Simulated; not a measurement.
# SiO2 (P3_121): Ni_Si, q = +1

One charge state (+1) of a substitutional impurity in SiO2 (P3_121), run in a cell of 72 host atoms with 1 Si taken out and 1 Ni put in.

Main program and level: unnamed code; plane-wave PAW DFT, r2SCAN; relaxation and single points of a defect supercell at fixed charge in a uniform background.

### 1. Starting point

The cell holds 72 atoms: 23 Si, 48 O and 1 Ni. Its edges and angles: a = 9.842 Å, b = 9.842 Å, c = 10.833 Å, α = 90.0°, β = 90.0°, γ = 120.0°. It derives from SiO2 (space group P3_121). Nearest the centre at fractional (0.266, 0.266, 0.500): Ni10 at 0.00 Å, O9 at 1.61 Å, O14 at 1.61 Å, O16 at 1.62 Å, O4 at 1.62 Å, Si30 at 3.06 Å, Si38 at 3.06 Å, Si12 at 3.06 Å. The cell carries charge +1.

The host's dielectric constants go in as inputs: (2.49, 2.49, 2.52) for the electrons alone, (4.64, 4.64, 4.86) with the ions, computed on the host (DFPT, PBEsol, on the r2SCAN cell), and a cell off the functional's own equilibrium shifts the ionic part.

The cell's shortest repeat is 9.8 Å.

The run is spin-polarised, with the moment locked to 3 μB.

### 2. Geometry, r2SCAN

Each atom starts 0.05 Å or so off its site in a random direction: a symmetric start keeps its symmetry, and would miss off-centre moves and Jahn–Teller distortions. Forces are taken at one point at (¼, ¼, ¼). The cell holds 1 electron fewer than the neutral one, with a uniform background that keeps it neutral on the whole. The moment is locked at 3 μB to get this spin state; other moments, where tried, are runs of their own.

The input, qp1_M3.relax/input.yaml:

```yaml
crystal:
  lattice:
    - [9.84220413, 0.0, 0.0]
    - [-4.92110207, 8.52359881, 0.0]
    - [0.0, 0.0, 10.83306953]
  atoms:
    - { symbol: Si, position: [0.26551436, 0.26551436, 0.0] }
    - { symbol: Si, position: [0.0, 0.23448564, 0.33333333] }
    - { symbol: Si, position: [0.23448564, 0.0, 0.16666667] }
    - { symbol: O, position: [0.13451903, 0.2066065, 0.39229212] }
    - { symbol: O, position: [0.2933935, 0.42791253, 0.05895878] }
    - { symbol: O, position: [0.07208747, 0.36548097, 0.22562545] }
    - { symbol: O, position: [0.2066065, 0.13451903, 0.10770788] }
    - { symbol: O, position: [0.36548097, 0.07208747, 0.27437455] }
    - { symbol: O, position: [0.42791253, 0.2933935, 0.44104122] }
    - { symbol: Ni, position: [0.26551436, 0.26551436, 0.5], spin: 3.0 }
    - { symbol: Si, position: [0.0, 0.23448564, 0.83333333] }
    - { symbol: Si, position: [0.23448564, 0.0, 0.66666667] }
    - { symbol: O, position: [0.13451903, 0.2066065, 0.89229212] }
    - { symbol: O, position: [0.2933935, 0.42791253, 0.55895878] }
    - { symbol: O, position: [0.07208747, 0.36548097, 0.72562545] }
    - { symbol: O, position: [0.2066065, 0.13451903, 0.60770788] }
    - { symbol: O, position: [0.36548097, 0.07208747, 0.77437455] }
    - { symbol: O, position: [0.42791253, 0.2933935, 0.94104122] }
    - { symbol: Si, position: [0.26551436, 0.76551436, 0.0] }
    - { symbol: Si, position: [0.0, 0.73448564, 0.33333333] }
    - { symbol: Si, position: [0.23448564, 0.5, 0.16666667] }
    - { symbol: O, position: [0.13451903, 0.7066065, 0.39229212] }
    - { symbol: O, position: [0.2933935, 0.92791253, 0.05895878] }
    - { symbol: O, position: [0.07208747, 0.86548097, 0.22562545] }
    - { symbol: O, position: [0.2066065, 0.63451903, 0.10770788] }
    - { symbol: O, position: [0.36548097, 0.57208747, 0.27437455] }
    - { symbol: O, position: [0.42791253, 0.7933935, 0.44104122] }
    - { symbol: Si, position: [0.26551436, 0.76551436, 0.5] }
    - { symbol: Si, position: [0.0, 0.73448564, 0.83333333] }
    - { symbol: Si, position: [0.23448564, 0.5, 0.66666667] }
    - { symbol: O, position: [0.13451903, 0.7066065, 0.89229212] }
    - { symbol: O, position: [0.2933935, 0.92791253, 0.55895878] }
    - { symbol: O, position: [0.07208747, 0.86548097, 0.72562545] }
    - { symbol: O, position: [0.2066065, 0.63451903, 0.60770788] }
    - { symbol: O, position: [0.36548097, 0.57208747, 0.77437455] }
    - { symbol: O, position: [0.42791253, 0.7933935, 0.94104122] }
    - { symbol: Si, position: [0.76551436, 0.26551436, 0.0] }
    - { symbol: Si, position: [0.5, 0.23448564, 0.33333333] }
    - { symbol: Si, position: [0.73448564, 0.0, 0.16666667] }
    - { symbol: O, position: [0.63451903, 0.2066065, 0.39229212] }
    - { symbol: O, position: [0.7933935, 0.42791253, 0.05895878] }
    - { symbol: O, position: [0.57208747, 0.36548097, 0.22562545] }
    - { symbol: O, position: [0.7066065, 0.13451903, 0.10770788] }
    - { symbol: O, position: [0.86548097, 0.07208747, 0.27437455] }
    - { symbol: O, position: [0.92791253, 0.2933935, 0.44104122] }
    - { symbol: Si, position: [0.76551436, 0.26551436, 0.5] }
    - { symbol: Si, position: [0.5, 0.23448564, 0.83333333] }
    - { symbol: Si, position: [0.73448564, 0.0, 0.66666667] }
    - { symbol: O, position: [0.63451903, 0.2066065, 0.89229212] }
    - { symbol: O, position: [0.7933935, 0.42791253, 0.55895878] }
    - { symbol: O, position: [0.57208747, 0.36548097, 0.72562545] }
    - { symbol: O, position: [0.7066065, 0.13451903, 0.60770788] }
    - { symbol: O, position: [0.86548097, 0.07208747, 0.77437455] }
    - { symbol: O, position: [0.92791253, 0.2933935, 0.94104122] }
    - { symbol: Si, position: [0.76551436, 0.76551436, 0.0] }
    - { symbol: Si, position: [0.5, 0.73448564, 0.33333333] }
    - { symbol: Si, position: [0.73448564, 0.5, 0.16666667] }
    - { symbol: O, position: [0.63451903, 0.7066065, 0.39229212] }
    - { symbol: O, position: [0.7933935, 0.92791253, 0.05895878] }
    - { symbol: O, position: [0.57208747, 0.86548097, 0.22562545] }
    - { symbol: O, position: [0.7066065, 0.63451903, 0.10770788] }
    - { symbol: O, position: [0.86548097, 0.57208747, 0.27437455] }
    - { symbol: O, position: [0.92791253, 0.7933935, 0.44104122] }
    - { symbol: Si, position: [0.76551436, 0.76551436, 0.5] }
    - { symbol: Si, position: [0.5, 0.73448564, 0.83333333] }
    - { symbol: Si, position: [0.73448564, 0.5, 0.66666667] }
    - { symbol: O, position: [0.63451903, 0.7066065, 0.89229212] }
    - { symbol: O, position: [0.7933935, 0.92791253, 0.55895878] }
    - { symbol: O, position: [0.57208747, 0.86548097, 0.72562545] }
    - { symbol: O, position: [0.7066065, 0.63451903, 0.60770788] }
    - { symbol: O, position: [0.86548097, 0.57208747, 0.77437455] }
    - { symbol: O, position: [0.92791253, 0.7933935, 0.94104122] }
  host:
    repeats: [2, 2, 2]
    atoms:
      - { symbol: Si, position: [0.53102872, 0.53102872, 0.0] }
      - { symbol: Si, position: [0.0, 0.46897128, 0.66666667] }
      # ... 7 more atoms of the perfect host
total_charge: 1
basis:
  ecutwfc: 500
  xc_grid: 2
hamiltonian:
  xc: r2scan
  pseudopotentials: { kind: paw, paw: { folder: soft_1 } }
kpoints:
  mp_grid: { grid: [1, 1, 1], shift: [0.25, 0.25, 0.25] }
magnetization:
  spin_polarized: true
  initial_magnetization: 3
  spin_locking: { lock_magnetization: hard }
scf:
  occupations: { method: fixed }
  max_iter: 80
output:
  forces: true
  charged_corrections:
    epsilon: [2.49, 2.49, 2.52]
    static_epsilon: [4.64, 4.64, 4.86]
    defect_position: [0.265514, 0.265514, 0.5]
relax:
  f_tol: 0.02
  max_steps: 80
  random_displacement: { amplitude: 0.05, seed: 3712 }
checkpoint:
  write: "../qp1_M3.relax.run"
  compress: false
  write_wavefunctions: true
  write_every: 100000
```

On the command line:

```
$ dft run input.yaml --threads 4 --pin off --max-ram 15073MiB --backend cpu --events-out ev --progress --plain --runs-dir out
```

Numbers of over 12 decimals in the logs are rounded to 6 here.

Log:

```text
[... repeated set-up lines and file paths are left out, and long positions are rounded to six places ...]
Warning: This run holds its total moment fixed (magnetization.spin_locking.lock_magnetization: hard) and mixes its density by anderson or broyden (scf.mixing.algorithm, typed or taken by auto). [...]
Engine: dft, aarch64-unknown-linux-gnu
Pseudopotentials: kind: paw
Pseudopotential: Si, paw, valence charge 4, recommended cutoff 500 eV (meta_gga), soft_1/Si.paw
Pseudopotential: O, paw, valence charge 6, recommended cutoff 500 eV (meta_gga), soft_1/O.paw
Pseudopotential: Ni, paw, valence charge 18, recommended cutoff 500 eV (meta_gga), soft_1/Ni.paw
Functional definition: r2SCAN
  parameter k0 = 0.174
  parameter k1 = 0.065
  parameter a1 = 4.9479
  exchange = r2scan_x(k0 = k0, k1 = k1, a1 = a1)
  correlation = r2scan_c
Crystal: 72 atoms, lattice volume = 908.797 Å³
Basis set: ecut = 500 eV, 23025 PW (Γ), exchange–correlation on 144×144×160 points (8 copies of the dense FFT grid, shifted against one another)
Bands: 272, of which v1, the nominal top of the filled ones, is band 199 counted from 1 (198 counted from 0)
Symmetry: 1 space group operations
k-points: 1
Non-local potential: Si, projectors of the file, l = 0: 2, l = 1: 2, l = 2: 1
Non-local potential: O, projectors of the file, l = 0: 2, l = 1: 2, l = 2: 1
Non-local potential: Ni, projectors of the file, l = 0: 3, l = 1: 2, l = 2: 3, l = 3: 1
PAW form: soft (Blöchl's): semilocal exchange-correlation on the pseudo side does not see the compensation charge
PAW frozen core: Si, regenerated for the run's functional (the file was generated under x = pbe(κ = 0.804, μ = 0.219515), c = pbe(β = 0.066725))
PAW frozen core: O, regenerated for the run's functional (the file was generated under x = pbe(κ = 0.804, μ = 0.219515), c = pbe(β = 0.066725))
PAW frozen core: Ni, regenerated for the run's functional (the file was generated under x = pbe(κ = 0.804, μ = 0.219515), c = pbe(β = 0.066725))
PAW one-centre angular grid: Si, 302 points (default); XC on 160 Gauss nodes
PAW one-centre angular grid: O, 302 points (default); XC on 160 Gauss nodes
PAW one-centre angular grid: Ni, 590 points (default); XC on 160 Gauss nodes
Initial density: superposition of atomic densities (chi_scale 0.1, normalization cell, long waves kept (reshape's long-wave potential 0.52 eV rms))
Starting moments: Σ|m| = 3 μB on 1 of 72 sites
Initial wavefunctions: pseudopotential atomic-orbital guess
Functional: x = r2scan, c = r2scan; τ floored in thin density (d = 2e-4 eV/Å³)
SCF iter   1: F=—  HF=-47966.529507 eV  |F-HF|=—  |Δ(HF+E_count)|=         —  Δρ=1.23e-1 (↑6.82e-2 ↓1.23e-1)  dr2=3.22e2  dr2_τ=4.09e0  dr2_m=1.84e1  M=3.000 μB ∫|m|=3.186 μB  β_m=1.20  ethr=3.10e-3  ⟨swp⟩=5.0  Hψ=2011  notcnv=0  defer=140
preconditioner: auto → Resta (q_TF=auto, 2.377 Å⁻¹)  ε∞=2.6  [insulator: Δε(μ)=0.058 eV  Ē_g=18.930 eV  n_scr=212 (ndim 8)  ℏωp=24.3 eV  f_vac=0.007  ε∞_Penn≈2.6]
spin=Collinear: Resta preconditioning applied to the charge; magnetization (m = ρ↑ − ρ↓) channel mixes plain (no charge-response kernel on spin).
SCF iter   2: F=—  HF=-47921.963641 eV  |F-HF|=—  |Δ(HF+E_count)|=    4.46e1  Δρ=1.03e-1 (↑3.58e-2 ↓1.03e-1)  dr2=9.95e1  dr2_τ=7.64e-1  dr2_m=2.13e1  M=3.000 μB ∫|m|=3.659 μB  β_m=1.20  ethr=3.10e-3  ⟨swp⟩=5.0  Hψ=1382  notcnv=0  defer=142  κ⁻¹=1.0e0(r=1)
SCF iter   3: F=—  HF=-47918.076799 eV  |F-HF|=—  |Δ(HF+E_count)|=    3.89e0  Δρ=3.07e-2 (↑2.50e-2 ↓3.07e-2)  dr2=2.51e1  dr2_τ=3.35e-1  dr2_m=5.70e-1  M=3.000 μB ∫|m|=3.299 μB  β_m=1.20  ethr=3.10e-3  ⟨swp⟩=4.0  Hψ=1274  notcnv=0  defer=141  κ⁻¹=5.5e-2(r=2)
SCF iter   4: F=—  HF=-47916.588419 eV  |F-HF|=—  |Δ(HF+E_count)|=    1.49e0  Δρ=1.83e-2 (↑1.65e-2 ↓1.83e-2)  dr2=7.80e0  dr2_τ=1.15e-1  dr2_m=1.61e-1  M=3.000 μB ∫|m|=3.228 μB  β_m=1.20  ethr=3.10e-3  ⟨swp⟩=3.0  Hψ=916  notcnv=0  defer=142  κ⁻¹=1.5e-2(r=3)
SCF iter   5: F=—  HF=-47917.427249 eV  |F-HF|=—  |Δ(HF+E_count)|=   8.39e-1  Δρ=1.95e-2 (↑1.73e-2 ↓1.95e-2)  dr2=1.28e1  dr2_τ=7.96e-2  dr2_m=2.69e-1  M=3.000 μB ∫|m|=3.412 μB  β_m=1.20  ethr=1.96e-3  ⟨swp⟩=3.0  Hψ=894  notcnv=0  defer=141  κ⁻¹=4.2e-3(r=4)
SCF iter   6: F=—  HF=-47917.380462 eV  |F-HF|=—  |Δ(HF+E_count)|=   4.68e-2  Δρ=1.30e-2 (↑1.23e-2 ↓1.30e-2)  dr2=3.68e0  dr2_τ=3.45e-2  dr2_m=9.62e-2  M=3.000 μB ∫|m|=3.203 μB  β_m=1.20  ethr=1.96e-3  ⟨swp⟩=3.0  Hψ=494  notcnv=0  defer=142  κ⁻¹=9.8e-4(r=5)
SCF iter   7: F=—  HF=-47917.657324 eV  |F-HF|=—  |Δ(HF+E_count)|=   2.77e-1  Δρ=6.95e-3 (↑6.41e-3 ↓6.95e-3)  dr2=1.46e0  dr2_τ=1.36e-2  dr2_m=2.31e-2  M=3.000 μB ∫|m|=3.154 μB  β_m=1.20  ethr=9.28e-4  ⟨swp⟩=2.0  Hψ=489  notcnv=0  defer=141  κ⁻¹=5.1e-4(r=6)
SCF iter   8: F=—  HF=-47917.721505 eV  |F-HF|=—  |Δ(HF+E_count)|=   6.42e-2  Δρ=5.25e-3 (↑3.41e-3 ↓5.25e-3)  dr2=8.61e-1  dr2_τ=2.47e-3  dr2_m=1.84e-2  M=3.000 μB ∫|m|=3.150 μB  β_m=1.20  ethr=3.69e-4  ⟨swp⟩=2.0  Hψ=412  notcnv=0  defer=141  κ⁻¹=6.0e-5(r=7)
SCF iter   9: F=—  HF=-47917.659310 eV  |F-HF|=—  |Δ(HF+E_count)|=   6.22e-2  Δρ=1.54e-3 (↑1.52e-3 ↓1.54e-3)  dr2=1.23e-1  dr2_τ=5.69e-4  dr2_m=1.18e-3  M=3.000 μB ∫|m|=3.171 μB  β_m=1.20  ethr=2.17e-4  ⟨swp⟩=2.5  Hψ=490  notcnv=0  defer=143  κ⁻¹=1.5e-5(r=8)
[...]
relax step   7: F+E_penalty+E_count = -47921.86858241 eV  Δ(F+E_penalty+E_count) = -7.692e-4 eV  max|allowed force component| = 1.425e-2 eV/Å  Δτ_max = 0.0114 Å  (10 SCF iters, accepted)
NSCF: frozen V_eff on 1 k-points
the band table was solved once a step of the walk had ended and its energy, with any forces and stress, was formed, with the checks that follow a solve (2950 applications of the Hamiltonian). They found nothing against the state; [...]
iter 1 solved again at ethr=2.06e-11 eV; its pass at ethr=3.10e-3 eV (dr2=8.18e-8 eV) is discarded
SCF iter   1: F=—  HF=-47921.868582 eV  |F-HF|=—  |Δ(HF+E_count)|=         —  Δρ=2.13e-6 (↑2.09e-6 ↓2.13e-6)  dr2=8.19e-8  dr2_τ=2.26e-9  dr2_m=1.80e-9  M=3.000 μB ∫|m|=3.173 μB  β_m=1.20  ethr=2.06e-11  ⟨swp⟩=2.0  Hψ=1512  notcnv=0
SCF iter   2: F=-47921.868582 eV  HF=-47921.868582 eV  |F-HF|=6.93e-8  |Δ(HF+E_count)|=   5.11e-8  Δρ=1.51e-6 (↑1.48e-6 ↓1.51e-6)  dr2=4.57e-8  dr2_τ=1.03e-9  dr2_m=1.52e-10  M=3.000 μB ∫|m|=3.173 μB  ethr=2.06e-11  ⟨swp⟩=3.0  Hψ=1243  notcnv=0
SCF 8 converged in 2 iterations: F = -47921.868582 eV  dr2 = 4.57e-8
NSCF: frozen V_eff on 1 k-points
the band table was solved once a step of the walk had ended and its energy, with any forces and stress, was formed, with the checks that follow a solve (1901 applications of the Hamiltonian). They found nothing against the state; [...]
SCF converged after 2 iterations
Stability not checked: this state was not tested for a lower state beside it, because the mixer in use, unlike msr1, does not test its closes by its own steps (another_mixer; see scf.mixing.algorithm and scf.lower_state_search)
Magnetization: 3.0000 μB (200.0000 up, 197.0000 down)
Absolute magnetization: 3.1738 μB (∫|ρ↑−ρ↓|, with the PAW one-centre terms)
Spin contamination: 0.0866 ħ² per cell (⟨S²⟩ above its minimum at these occupations)
Per-site moments (μB) at R_I (Å): [(-2.884628876170298e-5, 0.665627), (0.000628782, 0.661518), (-1.551024376817279e-5, 0.663935), [... 69 left out ...]
Free energy (F): -47921.868582 eV
Harris-Foulkes:  -47921.868582 eV  (|F-HF|=6.93e-8)
Internal energy: -47921.868582 eV  (E = F + TS)
E sigma→0 (E₀):  -47921.868582 eV
Fermi energy:    2.067253 (↑ 2.067253, ↓ 2.066868) eV
--- Per-component energies (eV) ---
  E_band       = -2532.642013
  E_kinetic    = 9653.325089
  E_local      = -28987.645621  (includes V_loc(G=0)·N_el)
  E_nonlocal   = 2848.781642
  E_hartree    = 11362.972507
  E_xc         = -4761.796926
  E_vxc        = -6309.740401  (∫ρ·V_xc dr)
  E_paw        = -21533.428394  (= ΣΔE_a)
  E_vpaw       = -2859.905118  (= ΣTr[D̂ρ^β])
  E_aug_tail   = 0.014037  (compensation charges beyond the density's cutoff)
  E_vtau       = 396.584013  (kinetic-family band-sum trace: ∫τ·v_τ [+ j·A + Jᵃ·Aᵃ] dr)
  E_ewald      = -16500.499714
  E_core_change = -3.591203  (= ΣΔE_core)
  E_smearing   = -0.000000  (= −TS)
  E_closure    = -0.000000  (closes the sum)
  E_deformation_potential = 11.900458  (in the stress; not in F)
  Σ components = -47921.868582   (vs F -47921.868582, Δ=0.00e0)
--- Forces (eV/Å), atoms counted from 1 ---
  atom   1  Si    -0.00053762    -0.00145179     0.00110644
  atom   2  Si     0.00611083     0.00268587    -0.00395775
  [... 1 atom left out ...]
  atom   4  O     -0.00142422    -0.00259180    -0.00530858
  [... 4 atoms left out ...]
  atom   9  O     -0.00625977    -0.00680331     0.00218366
  atom  10  Ni     0.00930130     0.01439601    -0.00141446
  [... 1 atom left out ...]
  atom  12  Si    -0.00719830     0.00752136    -0.00380888
  [... 1 atom left out ...]
  atom  14  O     -0.00343493    -0.00901476    -0.00251170
  [... 1 atom left out ...]
  atom  16  O      0.00244816    -0.00951335     0.00919899
  [... 13 atoms left out ...]
  atom  30  Si    -0.00238855     0.00459568     0.00377962
  [... 1 atom left out ...]
  atom  32  O      0.00040138     0.00247634    -0.00040666
  [... 5 atoms left out ...]
  atom  38  Si     0.00296681     0.00379651    -0.00153292
  [... 34 atoms left out ...]
  max |Σ_I F_I| component: 5.93e-4 eV/Å
--- Charged-cell corrections in eV (Makov–Payne, q = +1.000 e, ε = [4.640, 4.640, 4.860]) ---
  F (periodic)     = -47921.868582  (uncorrected; the corrections below are reported, never added to it)
  E_corr1          = +0.447975  (monopole, q²α_M/2ε̄L, of the cell on which ε is isotropic)
  F Makov-Payne    = -47921.420608  (F + E_corr1; no measured alignment; for a localised charge, not one spread in a band: unchecked)
  no potential alignment in this run, which stands beside a crystal: run the host's input off dft write-host-input, and read the two finished runs by dft place-levels (neither reads a slab, a wire or a sheet, whose cell leaves a vacuum)
--- Band table (eV) ---
  k-point 0 ↑: bands = ["-108.1004", "-67.1596", "-66.9453", "-66.5585", [... 264 left out ...] "14.9909", "15.0019", "15.0782", "15.1168"]
  k-point 0 ↓: bands = ["-105.4786", "-64.6022", "-64.3983", "-64.0008", [... 264 left out ...] "15.0103", "15.0436", "15.1015", "15.1384"]
--- Relaxed structure (7 steps of the walk, 7 accepted, 0 SCFs on fresh bases) ---
  F+E_penalty+E_count = -47921.86858241 eV   max|allowed force component| = 1.425e-2 eV/Å
  atoms:
    - { symbol: Si, position: [0.269186, 0.268946, 0.000257] }
    - { symbol: Si, position: [1.9989477997375826e-5, 0.235332, 0.327469] }
    [... 1 atom left out ...]
    - { symbol: O, position: [0.145941, 0.205903, 0.369549] }
    [... 4 atoms left out ...]
    - { symbol: O, position: [0.435732, 0.266451, 0.454723] }
    - { symbol: Ni, position: [0.266336, 0.265895, 0.500169] }
    [... 1 atom left out ...]
    - { symbol: Si, position: [0.234907, -0.000687, 0.672747] }
    [... 1 atom left out ...]
    - { symbol: O, position: [0.268467, 0.435912, 0.546102] }
    [... 1 atom left out ...]
    - { symbol: O, position: [0.204811, 0.144720, 0.630395] }
    [... 13 atoms left out ...]
    - { symbol: Si, position: [0.225344, 0.505859, 0.670643] }
    [... 1 atom left out ...]
    - { symbol: O, position: [0.287837, 0.934747, 0.556286] }
    [... 5 atoms left out ...]
    - { symbol: Si, position: [0.506134, 0.224622, 0.329758] }
    [... 34 atoms left out ...]
```

It took 6.4 min on 4 threads of Arm Neoverse V1, shared host; peak memory 3.7 GiB; 25 min of CPU time.

The steps of the relaxation:

```csv
step,energy less that of the first step (eV),largest force component (eV/Å)
1,0.0000,4.4072
2,-2.3315,2.2019
3,-4.1004,0.3930
4,-4.1623,0.2729
5,-4.1976,0.0891
6,-4.1996,0.0288
7,-4.2003,0.0142
```

The atoms that moved most (Å, from the sites as typed, ahead of the random displacement, the mean shift of all atoms taken out):

```csv
atom,dx,dy,dz,length
O9,0.208,-0.228,0.146,0.341
O14,-0.287,0.070,-0.141,0.327
O4,0.114,-0.004,-0.248,0.273
O16,-0.070,0.089,0.244,0.269
O40,0.124,-0.023,-0.065,0.142
Si38,0.107,-0.082,-0.041,0.141
O34,-0.082,0.092,0.063,0.138
Si30,-0.121,0.052,0.041,0.138
```

The largest force component ends at 0.0142 eV/Å, within the tolerance of 0.02 eV/Å. The energy fell by 4.20 eV, counted from the randomly displaced start.

Neighbours of Ni10 at the end:

```csv
atom,distance (Å)
O9,1.736
O14,1.736
O4,1.748
O16,1.748
Si12,3.109
Si2,3.110
Si38,3.178
Si30,3.179
```

(Continued in part 2 of 2.)

[Logs are printed without paths, hosts, clocks, repeated set-up lines and the standing remarks that a program may print on its own settings, such as how far it seeks lower states.]

[Hosts, paths, dates, database ids (printed as entryN), source tags and the programs' standing remarks are cut or masked in the printed files.]

[A defect's name tells the site on which it was built; relaxed atoms can leave that site.]

[For some hosts the program warned that the k-mesh of the response run may be too coarse for force constants and the static dielectric constant; such warnings are not shown here.]
